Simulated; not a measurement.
# ZrO2 (Cubic zirconia, Fm-3m): top mode with the field, highest of q along x, y and z against volume, fitted and tested on a withheld row

The database entry behind the starting cell differs from later determinations by our own check (about 0.5 % short), so it need not match the best structure at ambient conditions.

System: ZrO2 (Cubic zirconia, Fm-3m), 2 O and 1 Zr in the cell. From the study “ZrO2 (Cubic zirconia, Fm-3m): zone-centre modes under pressure”.

Method: DFT PBE, scalar-relativistic, plane waves, PAW; PAW set soft_1. Settings shared by all rows: cutoff 420 eV, 8×8×8 k-mesh. These are harmonic frequencies at zero temperature: anharmonic shifts, linewidths and thermal expansion are left out. Only the zone centre was solved, so an instability at another wavevector cannot show here.

Each row is one cell with its response, relaxed at fixed volume as far as symmetry leaves anything free; energies are extrapolated to zero smearing, and E0 is that at rest; shape and atoms are relaxed in each cell where symmetry leaves them free.

Computed values, one withheld:

| volume (Å³/atom) | top mode with the field, highest of q along x, y and z (cm⁻¹) |
| --- | --- |
| 10.042 | 716.3 |
| 10.265 | 698.3 |
| 10.488 | ? |
| 10.712 | 664.3 |
| 10.935 | 648.2 |
| 11.046 | 640.3 |
| 11.158 | 632.6 |
| 11.381 | 617.6 |
| 11.604 | 603.1 |
| 11.827 | 589.0 |

Fit the rows given and predict the top mode with the field, highest of q along x, y and z at volume = 10.488 Å³/atom.

**Law.** A mode with a constant Grüneisen parameter γ obeys ln ω = const − γ ln V, a straight line in u = ln(V/11.046). In symbols, ln ω = c0 + c1 u, with top mode with the field, highest of q along x, y and z in cm⁻¹.

**Fit.** Least squares on 9 rows: the means are -0.00576233 for u and 6.46818 for ln ω; the sums about the means are Sxx = 0.0232937 and Sxy = -0.02783. So c1 = Sxy/Sxx = -1.1947 and c0 = 6.46818 − c1 × (-0.00576233) = 6.46129.

| volume (Å³/atom) | u | ln ω | computed | fit | computed − fit |
| --- | --- | --- | --- | --- | --- |
| 10.042 | -0.095292 | 6.5741 | 716.3 | 717.04 | -0.74 |
| 10.265 | -0.073328 | 6.5486 | 698.3 | 698.47 | -0.17 |
| 10.712 | -0.030704 | 6.4987 | 664.3 | 663.79 | 0.51 |
| 10.935 | -0.0101 | 6.4742 | 648.2 | 647.65 | 0.55 |
| 11.046 | 0 | 6.4619 | 640.3 | 639.89 | 0.41 |
| 11.158 | 0.010088 | 6.4498 | 632.6 | 632.22 | 0.38 |
| 11.381 | 0.029877 | 6.4258 | 617.6 | 617.45 | 0.15 |
| 11.604 | 0.049281 | 6.4021 | 603.1 | 603.30 | -0.20 |
| 11.827 | 0.068317 | 6.3784 | 589.0 | 589.73 | -0.73 |

The slope gives γ = −c1 = 1.19: the frequency falls as the cell expands.

**Prediction.** At volume = 10.488 Å³/atom, u = -0.051837, the fit gives ln ω = 6.5232, so the law predicts 680.77 cm⁻¹. The computed value is 681.0 cm⁻¹, 0.23 above the prediction (under 0.1 % of it). The row lies between fitted rows, so this is an interpolation.

Wall times in the study that this comes from, which may hold more runs than are used here (PBE, ZrO2, 3 atoms, k-mesh 8×8×8, cutoff 420 eV), all on 4 threads of Intel Xeon Platinum 8581C at 2.30GHz (Emerald Rapids), shared host:

| run | runs | wall time |
| --- | --- | --- |
| cell relaxation | 2 | 1.3 to 1.8 s each |
| DFPT phonons and Raman tensors | 1 | 49 s |
| SCF | 9 | 0.27 to 2.2 s each |
| DFPT phonons | 9 | 3.6 to 6.9 s each |

[Hosts, paths, dates, database ids (printed as entryN), source tags and the programs' standing remarks are cut or masked in the printed files.]
